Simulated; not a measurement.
Rows from a G0W0 calculation on Cs2SnBr6 (Fm-3m) (G0W0 on LDA, plane waves, PAW; 2×2×2 mesh, 440 empty bands, screening to 72 eV), in eV. Spin-orbit coupling is left out.

```
row  k  band  start       Σx  Σc at the solution      Vxc
  A  Γ    c2  7.415   -4.756              -3.662   -9.318
  B  Γ    c3  7.681   -7.211              -3.816  -12.067
  C  Γ    c1  3.849  -11.059              -2.841  -14.901
  D  Γ    v1  2.652  -20.084               2.783  -16.498
```

Q: Give the quasiparticle energies and the shift of each level.

The quasiparticle equation reads E = start + Σx + Σc(E) − Vxc.

```
row  E (eV)  shift (eV)
  A   8.315      +0.900
  B   8.722      +1.041
  C   4.850      +1.001
  D   1.849      −0.803
```

Limits: not at the basis limit; no spin-orbit coupling; coarse k mesh.

The run (G0W0, LDA, Cs2SnBr6, 9 atoms, k-mesh 2×2×2, cutoff 420 eV, 440 empty bands, screening cutoff 72 eV, contour deformation) took 2.3 s on 1 × NVIDIA GB200 (shared by up to 2 runs) with 24 threads of Arm Neoverse V2, shared host.

[Paths, hosts, dates, memory and timing lines, banners, echoed tables and standing remarks are left out of the program output.]

[Logs are printed without paths, hosts, clocks, repeated set-up lines and the standing remarks that a program may print on its own settings, such as how far it seeks lower states.]

[Runs of the session that timed out or met a known fault of the program may be left out.]

[Cells called generated may have been cut or substituted from an entry of the Crystallography Open Database or the Materials Project.]

[Hosts, paths, dates, database ids (printed as entryN), source tags and the programs' standing remarks are cut or masked in the printed files.]
